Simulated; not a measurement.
# Band gap of LiBH4 (P6_3mc) from density functionals to GW

What gap does each level of theory give for LiBH4 (P6_3mc), and in what time?

Calculated with an electronic-structure code; density functionals, hybrids and G0W0, plane waves, PAW.

**1. Starting point**

Symmetry: P6_3mc, No. 186, hexagonal system. The conventional cell has a = 4.203 Å, b = 4.203 Å, c = 7.420 Å, α = 90.00°, β = 90.00°, γ = 120.00°. Nearest to Li lie 7 H at 1.91 to 2.11 Å and 3 B at 2.50 Å. B has 4 H at 1.22 Å and 3 Li at 2.50 Å nearest. Nearest to H lie 1 B at 1.22 Å and 1 Li at 1.91 Å. Nearest to H lie 1 B at 1.22 Å. Farther neighbours are not listed.

The cell and positions are those that the Materials Project relaxed with its own functionals (PBE, PBE+U or r2SCAN), kept fixed. The default PAW set here is soft_2. Its files were made with PBE.

**2. LDA on the 6×6×4 mesh**

This step: DFT, LDA, plane waves, PAW.

The input, input.yaml:

```yaml
crystal:
  lattice:
    - [4.2027826574, 0.0, 0.0]
    - [-2.1013913287, 3.6397165479, 0.0]
    - [0.0, 0.0, 7.42011763]
  atoms:
    - { symbol: Li, position: [0.33333333, 0.66666667, 0.11395377] }
    - { symbol: Li, position: [0.66666667, 0.33333333, 0.61395377] }
    - { symbol: B, position: [0.33333333, 0.66666667, 0.53559728] }
    - { symbol: B, position: [0.66666667, 0.33333333, 0.03559728] }
    - { symbol: H, position: [0.33333333, 0.66666667, 0.3712784] }
    - { symbol: H, position: [0.66666667, 0.33333333, 0.8712784] }
    - { symbol: H, position: [0.17516141, 0.35032282, 0.59138218] }
    - { symbol: H, position: [0.64967718, 0.82483859, 0.59138218] }
    - { symbol: H, position: [0.17516141, 0.82483859, 0.59138218] }
    - { symbol: H, position: [0.82483859, 0.64967718, 0.09138218] }
    - { symbol: H, position: [0.35032282, 0.17516141, 0.09138218] }
    - { symbol: H, position: [0.82483859, 0.17516141, 0.09138218] }
kpoints:
  mp_grid: { grid: [6, 6, 4] }
  band_path:
    path:
      - [0.0, 0.0, 0.0]
      - [0.5, 0.0, 0.0]
      - [0.3333333333, 0.3333333333, 0.0]
      - [0.0, 0.0, 0.5]
      - [0.5, 0.0, 0.5]
      - [0.3333333333, 0.3333333333, 0.5]
      - [0.0, -0.5, 0.25]
    npoints: 1
hamiltonian:
  xc: lda
scf:
  occupations: { method: fixed }
  n_extra_bands: 8
output:
  forces: true
  stress: true
  eigenvalues: true
```

On the command line:

```console
> dft run input.yaml --threads 3 --pin off --max-ram 64512MiB --backend cuda --events-out ev --progress --plain --runs-dir out --devices 1 --max-vram 24GiB  # rebuilt from the run's record
```

Numbers of over 12 decimals in the logs are rounded to 6 here.

Log:

```text
scf.n_extra_bands = 8 over 10 filled bands (N_el = 20.0): the run solves 18 bands
GPUs: using 1 of 1 available (devices: 1).
Engine: dft, x86_64-unknown-linux-gnu
Pseudopotentials: kind: paw
Pseudopotential: Li, paw, valence charge 3, recommended cutoff 420 eV (normal), Li.paw
Pseudopotential: B, paw, valence charge 3, recommended cutoff 420 eV (normal), B.paw
Pseudopotential: H, paw, valence charge 1, recommended cutoff 420 eV (normal), H.paw
Functional definition: SPW92
  exchange = slater_x
  correlation = pw_c
device memory: the entry about to start is reckoned to put 1.1 GiB on a device that reports 66.2 GiB free (of which the cap on the GPU budget leaves the run 24.0 GiB)
GPU FFT provider: cuFFT
GPU libraries: cuBLAS 13.8.2, cuFFT 12.4.0, cuSOLVER 12.3.4
Crystal: 12 atoms, lattice volume = 113.505 Å³
Basis set: ecut = 420 eV, 2191 PW (Γ)
Bands: 18, of which v1, the nominal top of the filled ones, is band 10 counted from 1 (9 counted from 0)
Symmetry: 12 space group operations
Space group: P63mc (ITA 186), of the structure as read, at distance tolerance 4.8e-5 Å
k-points: 21 of 144 (time reversal used)
Non-local potential: Li, projectors of the file, l = 0: 3, l = 1: 2, l = 2: 1
Non-local potential: B, projectors of the file, l = 0: 2, l = 1: 2, l = 2: 1
Non-local potential: H, projectors of the file, l = 0: 2, l = 1: 1
PAW form: soft (Blöchl's): semilocal exchange-correlation on the pseudo side does not see the compensation charge
PAW frozen core: B, regenerated for the run's functional, and the local potential with it (the file was generated under x = pbe(κ = 0.804, μ = 0.219515), c = pbe(β = 0.066725))
PAW one-centre angular grid: Li, 110 points (default); XC on 64 Gauss nodes
PAW one-centre angular grid: B, 110 points (default); XC on 64 Gauss nodes
PAW one-centre angular grid: H, 110 points (default); XC on 64 Gauss nodes
Initial density: superposition of atomic densities (neutral atoms: chi_scale 0, normalization atom), corrected by the library's trained network
Initial wavefunctions: pseudopotential atomic-orbital guess
GPU buffer pool allocated for 45000 grid points (all kernels)
GPU transforms: local potential and band sums: pruned to the plane-wave sphere, on 30×30×50
Functional: x = slater, c = lda
SCF iter   1: F=—  HF=-831.126007 eV  |F-HF|=—  |Δ(HF+E_count)|=         —  Δρ=1.14e-2  dr2=1.01e-1  ethr=1.77e-3  ⟨swp⟩=5.6  Hψ=1785  notcnv=0  defer=119
preconditioner: auto → Resta (q_TF=auto, 2.043 Å⁻¹)  ε∞=2.7  [insulator: Δε(μ)=6.257 eV  Ē_g=10.710 eV  n_scr=22 (ndim 8)  ℏωp=13.9 eV  f_vac=0.091  ε∞_Penn≈2.7]
SCF iter   2: F=—  HF=-831.091538 eV  |F-HF|=—  |Δ(HF+E_count)|=   3.45e-2  Δρ=5.12e-3  dr2=2.40e-2  ethr=5.04e-4  ⟨swp⟩=1.0  Hψ=546  notcnv=0  defer=88
SCF iter   3: F=—  HF=-831.082918 eV  |F-HF|=—  |Δ(HF+E_count)|=   8.62e-3  Δρ=5.90e-4  dr2=3.66e-4  ethr=1.20e-4  ⟨swp⟩=3.0  Hψ=590  notcnv=0  defer=124
SCF iter   4: F=—  HF=-831.083054 eV  |F-HF|=—  |Δ(HF+E_count)|=   1.36e-4  Δρ=1.86e-4  dr2=5.78e-5  ethr=1.83e-6  ⟨swp⟩=2.0  Hψ=504  notcnv=0  defer=124
SCF iter   5: F=—  HF=-831.083110 eV  |F-HF|=—  |Δ(HF+E_count)|=   5.59e-5  Δρ=4.28e-5  dr2=2.91e-6  ethr=2.89e-7  ⟨swp⟩=2.1  Hψ=505  notcnv=0  defer=42
SCF iter   6: F=—  HF=-831.083110 eV  |F-HF|=—  |Δ(HF+E_count)|=   8.29e-7  Δρ=6.98e-6  dr2=1.04e-7  ethr=1.45e-8  ⟨swp⟩=2.0  Hψ=504  notcnv=0  defer=42
SCF iter   7: F=-831.083111 eV  HF=-831.083111 eV  |F-HF|=1.29e-9  |Δ(HF+E_count)|=   2.12e-8  Δρ=1.11e-6  dr2=2.20e-9  ethr=5.00e-10  ⟨swp⟩=9.2  Hψ=2086  notcnv=0
SCF 1 converged in 7 iterations: F = -831.083111 eV  dr2 = 2.20e-9
[...]
device memory: the entry about to start is reckoned to put 1.1 GiB on a device that reports 66.6 GiB free (of which the cap on the GPU budget leaves the run 24.0 GiB)
NSCF: frozen V_eff on 7 k-points
SCF converged after 7 iterations
Free energy (F): -831.083111 eV
Harris-Foulkes:  -831.083111 eV  (|F-HF|=1.29e-9)
Internal energy: -831.083111 eV  (E = F + TS)
E sigma→0 (E₀):  -831.083111 eV
Fermi energy:    -3.016072 eV
--- Per-component energies (eV) ---
  E_band       = -264.657428
  E_kinetic    = 250.547832
  E_local      = -618.642761  (includes V_loc(G=0)·N_el)
  E_nonlocal   = -29.806845
  E_hartree    = 181.296235
  E_xc         = -154.878321
  E_vxc        = -194.740231  (∫ρ·V_xc dr)
  E_paw        = -186.442478  (= ΣΔE_a)
  E_vpaw       = -34.597726  (= ΣTr[D̂ρ^β])
  E_aug_tail   = -0.010055  (compensation charges beyond the density's cutoff)
  E_ewald      = -273.238385
  E_core_change = 0.091669  (= ΣΔE_core)
  E_smearing   = -0.000000  (= −TS)
  E_closure    = -0.000000  (closes the sum)
  Σ components = -831.083111   (vs F -831.083111, Δ=0.00e0)
--- Forces (eV/Å), atoms counted from 1 ---
  atom   1  Li    -0.00000000    -0.00000000    -0.02728343
  atom   2  Li     0.00000000     0.00000000    -0.02728343
  atom   3  B      0.00000000     0.00000000     0.02848895
  atom   4  B     -0.00000000    -0.00000000     0.02848895
  atom   5  H     -0.00000000     0.00000000    -0.08283202
  atom   6  H     -0.00000000    -0.00000000    -0.08283202
  atom   7  H      0.00000000    -0.10561093     0.02720368
  atom   8  H      0.09146175     0.05280546     0.02720368
  atom   9  H     -0.09146175     0.05280546     0.02720368
  atom  10  H      0.00000000     0.10561093     0.02720368
  atom  11  H     -0.09146175    -0.05280546     0.02720368
  atom  12  H      0.09146175    -0.05280546     0.02720368
  max |Σ_I F_I| component: 3.09e-5 eV/Å
--- Stress (GPa, compression-positive) ---
       -1.875329       0.000000       0.000000
        0.000000      -1.875329       0.000000
        0.000000       0.000000      -1.201724
  P = ⅓ Tr σ = -1.6508 GPa (-16.508 kbar)
--- Band table (eV; the first three rows and the last of 21) ---
  k-point 0: bands = [... 6 lower, -3.0424, -3.0424, -3.0161, -3.0161, 3.5192, 4.2052, 4.9066, 5.0103, ... 4 higher]
  k-point 1: bands = [... 6 lower, -3.0381, -3.0381, -3.0196, -3.0196, 3.7267, 4.1815, 4.9302, 5.0142, ... 4 higher]
  k-point 2: bands = [... 6 lower, -3.0285, -3.0285, -3.0285, -3.0285, 4.0558, 4.0558, 5.0585, 5.0585, ... 4 higher]
  k-point 20: bands = [... 6 lower, -4.1659, -4.1659, -3.3355, -3.3355, 4.3096, 4.3096, 5.1056, 5.1056, ... 4 higher]
```

It took 4.7 s on 1 × NVIDIA H100 80GB HBM3 (shared by 3 runs) with 3 threads of AMD EPYC 7R13 (Zen 3), shared host; peak memory 0.92 GiB; 2.8 s of CPU time.

Numbers from this step:

| Property | Result |
| --- | --- |
| pressure | -1.651 GPa |
| gap | 6.355 eV |
| valence top at | Γ |
| conduction bottom at | k = (0.000, -0.500, 0.250) |
| least direct gap | 6.535 eV |

Over mesh and listed points the gap is 6.355 eV, from k = Γ to k = (0.000, -0.500, 0.250). The least direct gap found is 6.535 eV, at k = Γ.

**3. PBE on the 6×6×4 mesh**

Levels along a band path and on the mesh show where this functional puts the band edges.

This step: DFT, PBE, plane waves, PAW.

input.yaml, as its differences from that of step 2:

```diff
@@ -22,14 +22,10 @@
     path:
-      - [0.0, 0.0, 0.0]
-      - [0.5, 0.0, 0.0]
-      - [0.3333333333, 0.3333333333, 0.0]
-      - [0.0, 0.0, 0.5]
-      - [0.5, 0.0, 0.5]
-      - [0.3333333333, 0.3333333333, 0.5]
-      - [0.0, -0.5, 0.25]
-    npoints: 1
+      - [[0.0, 0.0, 0.0], [0.4999999999996, 4.759106965887e-13, 0.0], [0.3333333333331, 0.333333333334, 0.0], [0.0, 0.0, 0.0], [0.0, 0.0, 0.5], [0.4999999999996, 4.759106965887e-13, 0.5], [0.3333333333331, 0.333333333334, 0.5], [0.0, 0.0, 0.5]]
+      - [[0.4999999999996, 4.759106965887e-13, 0.5], [0.4999999999996, 4.759106965887e-13, 0.0]]
+      - [[0.3333333333331, 0.333333333334, 0.5], [0.3333333333331, 0.333333333334, 0.0]]
+    npoints: 10
 hamiltonian:
-  xc: lda
+  xc: pbe
 scf:
-  occupations: { method: fixed }
+  occupations: { method: fermi_dirac, width: 0.02 }
   n_extra_bands: 8
@@ -39 +35,5 @@
   eigenvalues: true
+  write_density: true
+  write_potential: true
+  elf: true
+  volumetric_format: npy
```

Log:

```text
[...]
GPUs: using 1 of 1 available (devices: 1).
[...]
GPU FFT provider: cuFFT
GPU libraries: cuBLAS 13.8.2, cuFFT 12.4.0, cuSOLVER 12.3.4
Crystal: 12 atoms, lattice volume = 113.505 Å³
Basis set: ecut = 420 eV, 2191 PW (Γ), exchange–correlation on 60×60×100 points (8 copies of the dense FFT grid, shifted against one another)
Bands: 18, of which v1, the nominal top of the filled ones, is band 10 counted from 1 (9 counted from 0)
Symmetry: 12 space group operations
[...]
k-points: 21 of 144 (time reversal used)
[...]
GPU buffer pool allocated for 45000 grid points (all kernels)
[...]
SCF iter   1: F=—  HF=-851.887178 eV  |F-HF|=—  |Δ(HF+E_count)|=         —  Δρ=1.71e-3  dr2=3.24e-3  ethr=1.77e-3  ⟨swp⟩=7.3  Hψ=2434  notcnv=0
[...]
atom   7  H      0.00000000     0.00547811    -0.00251599
  atom   8  H     -0.00474418    -0.00273906    -0.00251599
  atom   9  H      0.00474418    -0.00273906    -0.00251599
  atom  10  H      0.00000000    -0.00547811    -0.00251599
  atom  11  H      0.00474418     0.00273906    -0.00251599
  atom  12  H     -0.00474418     0.00273906    -0.00251599
  max |Σ_I F_I| component: 1.00e-4 eV/Å
--- Stress (GPa, compression-positive) ---
       -0.153941      -0.000000       0.000000
        0.000000      -0.153941       0.000000
        0.000000       0.000000      -0.024729
  P = ⅓ Tr σ = -0.1109 GPa (-1.109 kbar)
--- Band table (eV; the first three rows and the last of 21) ---
  k-point 0: bands = [... 6 lower, -2.9469, -2.9469, -2.9247, -2.9247, 4.0045, 4.7128, 5.3721, 5.4455, ... 4 higher]
  k-point 1: bands = [... 6 lower, -2.9433, -2.9433, -2.9276, -2.9276, 4.2208, 4.6943, 5.3870, 5.4549, ... 4 higher]
  k-point 2: bands = [... 6 lower, -2.9352, -2.9352, -2.9352, -2.9352, 4.5719, 4.5719, 5.5106, 5.5106, ... 4 higher]
  k-point 20: bands = [... 6 lower, -4.0084, -4.0084, -3.2276, -3.2276, 4.8546, 4.8546, 5.6554, 5.6554, ... 4 higher]
[key lines of the parts left out:]
SCF converged after 6 iterations
Free energy (F): -851.888784 eV
Fermi energy:    0.478719 eV
```

The job ended after 10 s (1 × NVIDIA H100 80GB HBM3 (shared by 3 runs) with 3 threads; peak memory 0.97 GiB).

This step gave:

```yaml
pressure: -0.1109 GPa
filled_bands: 10
gap: 6.798 eV
valence_top_at: Γ
conduction_bottom_at: k = (0.000, -0.500, 0.250)
least_direct_gap: 6.929 eV
```

Over mesh and path the gap is 6.798 eV, from k = Γ to k = (0.000, -0.500, 0.250). The least direct gap found is 6.929 eV, at k = Γ. PBE against LDA: 6.798 − 6.355 = +0.443 eV, with the same mesh, files and cutoff, and both edges at the same k points.

**4. r2SCAN on the 6×6×4 mesh**

r2SCAN is a meta-GGA: it depends on the kinetic-energy density as well as on the density and its gradient.

This step: DFT, r2SCAN, plane waves, PAW.

input.yaml, as its differences from that of step 3:

```diff
@@ -22,10 +22,14 @@
     path:
-      - [[0.0, 0.0, 0.0], [0.4999999999996, 4.759106965887e-13, 0.0], [0.3333333333331, 0.333333333334, 0.0], [0.0, 0.0, 0.0], [0.0, 0.0, 0.5], [0.4999999999996, 4.759106965887e-13, 0.5], [0.3333333333331, 0.333333333334, 0.5], [0.0, 0.0, 0.5]]
-      - [[0.4999999999996, 4.759106965887e-13, 0.5], [0.4999999999996, 4.759106965887e-13, 0.0]]
-      - [[0.3333333333331, 0.333333333334, 0.5], [0.3333333333331, 0.333333333334, 0.0]]
-    npoints: 10
+      - [0.0, 0.0, 0.0]
+      - [0.5, 0.0, 0.0]
+      - [0.3333333333, 0.3333333333, 0.0]
+      - [0.0, 0.0, 0.5]
+      - [0.5, 0.0, 0.5]
+      - [0.3333333333, 0.3333333333, 0.5]
+      - [0.0, -0.5, 0.25]
+    npoints: 1
 hamiltonian:
-  xc: pbe
+  xc: r2scan
 scf:
-  occupations: { method: fermi_dirac, width: 0.02 }
+  occupations: { method: fixed }
   n_extra_bands: 8
@@ -35,5 +39 @@
   eigenvalues: true
-  write_density: true
-  write_potential: true
-  elf: true
-  volumetric_format: npy
```

Log:

```text
[...]
GPUs: using 1 of 1 available (devices: 1).
[...]
GPU FFT provider: cuFFT
GPU libraries: cuBLAS 13.8.2, cuFFT 12.4.0, cuSOLVER 12.3.4
Crystal: 12 atoms, lattice volume = 113.505 Å³
Basis set: ecut = 500 eV, 2925 PW (Γ), exchange–correlation on 128×128×240 points (64 copies of the dense FFT grid, shifted against one another)
[...]
k-point 0: bands = [... 6 lower, -3.3005, -3.3005, -3.2793, -3.2793, 4.1704, 4.8401, 5.6362, 5.7923, ... 4 higher]
  k-point 1: bands = [... 6 lower, -3.2972, -3.2972, -3.2822, -3.2822, 4.3761, 4.8195, 5.6639, 5.8008, ... 4 higher]
  k-point 2: bands = [... 6 lower, -3.2893, -3.2893, -3.2893, -3.2893, 4.7001, 4.7001, 5.8595, 5.8595, ... 4 higher]
  k-point 20: bands = [... 6 lower, -4.3829, -4.3829, -3.5852, -3.5852, 4.9822, 4.9822, 5.7815, 5.7815, ... 4 higher]
[key lines of the parts left out:]
SCF converged after 6 iterations
Free energy (F): -854.990811 eV
Fermi energy:    -3.279336 eV
P = ⅓ Tr σ = -1.0069 GPa (-10.069 kbar)
```

Elapsed: 5.3 s, on 1 × NVIDIA H100 80GB HBM3 (shared by 3 runs) with 3 threads; peak memory 1.1 GiB.

This step gave:

* pressure: -1.007 GPa
* gap: 7.233 eV
* valence top at: Γ
* conduction bottom at: k = (0.000, -0.500, 0.250)
* least direct gap: 7.450 eV

Over mesh and listed points the gap is 7.233 eV, from k = Γ to k = (0.000, -0.500, 0.250). The least direct gap found is 7.450 eV, at k = Γ. r2SCAN against PBE: 7.233 − 6.798 = +0.435 eV. The runs also differ in plane-wave cutoff (420 eV and 500 eV), so how much of this comes from the functional alone is not known.

**5. HSE06 on the 6×6×2 mesh**

HSE06 mixes in a quarter of exact exchange at short range.

This step: DFT, HSE06, plane waves, PAW.

input.yaml, as its differences from that of step 4:

```diff
@@ -19,3 +19,3 @@
 kpoints:
-  mp_grid: { grid: [6, 6, 4] }
+  mp_grid: { grid: [6, 6, 2] }
   band_path:
@@ -31,3 +31,3 @@
 hamiltonian:
-  xc: r2scan
+  xc: hse06
 scf:
```

Log:

```text
[...]
--- Band table (eV; the first three rows and the last of 14) ---
  k-point 0: bands = [... 6 lower, -3.8636, -3.8636, -3.8439, -3.8439, 4.4117, 5.0774, 5.8614, 5.9353, ... 4 higher]
  k-point 1: bands = [... 6 lower, -3.8533, -3.8533, -3.8533, -3.8533, 4.9428, 4.9428, 6.0004, 6.0004, ... 4 higher]
  k-point 2: bands = [... 6 lower, -4.2962, -4.0537, -4.0439, -3.9211, 4.7231, 5.0612, 5.8175, 6.0212, ... 4 higher]
  k-point 13: bands = [... 6 lower, -5.0054, -5.0054, -4.1643, -4.1643, 5.2251, 5.2251, 6.0591, 6.0591, ... 4 higher]
[key lines of the parts left out:]
Free energy (F): -852.621875 eV
Fermi energy:    -3.843871 eV
P = ⅓ Tr σ = -0.8003 GPa (-8.003 kbar)
```

Run time: 25 s. Hardware: 1 × NVIDIA H100 80GB HBM3 (shared by 3 runs) with 3 threads; peak memory 1.9 GiB; 41 s of CPU time.

Numbers from this step:

```
gap                     : 8.052 eV
valence top at          : Γ
conduction bottom at    : k = (0.000, -0.500, 0.250)
least direct gap        : 8.256 eV
exact-exchange fraction : 0.25
```

Over mesh and listed points the gap is 8.052 eV, from k = Γ to k = (0.000, -0.500, 0.250). The least direct gap found is 8.256 eV, at k = Γ. On the 6×6×2 mesh alone the same run gives 8.079 eV, so that mesh misses an edge of HSE06: 8.079 − 8.052 = +0.027 eV. HSE06 against PBE: 8.052 − 6.798 = +1.254 eV. The runs also differ in mesh (6×6×4 and 6×6×2), so how much of this comes from the functional alone is not known. The program's warnings for this run: stress exchange threshold loose; stress scf threshold loose.

**6. PBE0 on the 6×6×2 mesh**

PBE0 mixes in a quarter of exact exchange at all distances.

This step: DFT, PBE0, plane waves, PAW.

input.yaml, as its differences from that of step 5:

```diff
@@ -31,3 +31,3 @@
 hamiltonian:
-  xc: hse06
+  xc: pbe0
 scf:
```

Log:

```text
[...]
GPUs: using 1 of 1 available (devices: 1).
[...]
GPU FFT provider: cuFFT
GPU libraries: cuBLAS 13.8.2, cuFFT 12.4.0, cuSOLVER 12.3.4
Crystal: 12 atoms, lattice volume = 113.505 Å³
Basis set: ecut = 420 eV, 2191 PW (Γ), exchange–correlation on 60×60×100 points (8 copies of the dense FFT grid, shifted against one another)
[...]
--- Band table (eV; the first three rows and the last of 14) ---
  k-point 0: bands = [... 6 lower, -4.2611, -4.2611, -4.2406, -4.2406, 4.7665, 5.4369, 6.2262, 6.3028, ... 4 higher]
  k-point 1: bands = [... 6 lower, -4.2504, -4.2504, -4.2504, -4.2504, 5.3019, 5.3019, 6.3673, 6.3673, ... 4 higher]
  k-point 2: bands = [... 6 lower, -4.7005, -4.4542, -4.4445, -4.3194, 5.0809, 5.4239, 6.1826, 6.3865, ... 4 higher]
  k-point 13: bands = [... 6 lower, -5.4226, -5.4226, -4.5675, -4.5675, 5.5852, 5.5852, 6.4230, 6.4230, ... 4 higher]
[key lines of the parts left out:]
Free energy (F): -852.827286 eV
Fermi energy:    -4.240561 eV
P = ⅓ Tr σ = -0.8086 GPa (-8.086 kbar)
```

Wall time 18 s (1 × NVIDIA H100 80GB HBM3 (shared by 3 runs) with 3 threads); peak memory 1.9 GiB.

Numbers from this step:

* gap: 8.804 eV
* valence top at: Γ
* conduction bottom at: k = (0.000, -0.500, 0.250)
* least direct gap: 9.007 eV
* exact-exchange fraction: 0.25

Over mesh and listed points the gap is 8.804 eV, from k = Γ to k = (0.000, -0.500, 0.250). The least direct gap found is 9.007 eV, at k = Γ. On the 6×6×2 mesh alone the same run gives 8.832 eV, so that mesh misses an edge of PBE0: 8.832 − 8.804 = +0.028 eV. PBE0 against HSE06: 8.804 − 8.052 = +0.752 eV, with the same mesh, files and cutoff, and both edges at the same k points. The program's warnings for this run: stress exchange threshold loose; stress scf threshold loose.

(Part 1 of 2 ends here.)

[Paths, hosts, dates, memory and timing lines, banners, echoed tables and standing remarks are left out of the program output.]

[Logs are printed without paths, hosts, clocks, repeated set-up lines and the standing remarks that a program may print on its own settings, such as how far it seeks lower states.]

[Runs of the session that timed out or met a known fault of the program may be left out.]

[Cells called generated may have been cut or substituted from an entry of the Crystallography Open Database or the Materials Project.]

[Hosts, paths, dates, database ids (printed as entryN), source tags and the programs' standing remarks are cut or masked in the printed files.]

[Where an RPA ε∞ is given, it is that of the G0W0 mesh and is not shown converged in it. Names of k-points follow the symmetry that the program found, which can be lower than the space group named. Band edges on a path are those of the sampled points; other points can move an edge, and change direct to indirect where valleys lie close.]

[Hybrid gaps are those of their k-mesh and are not shown converged in it.]
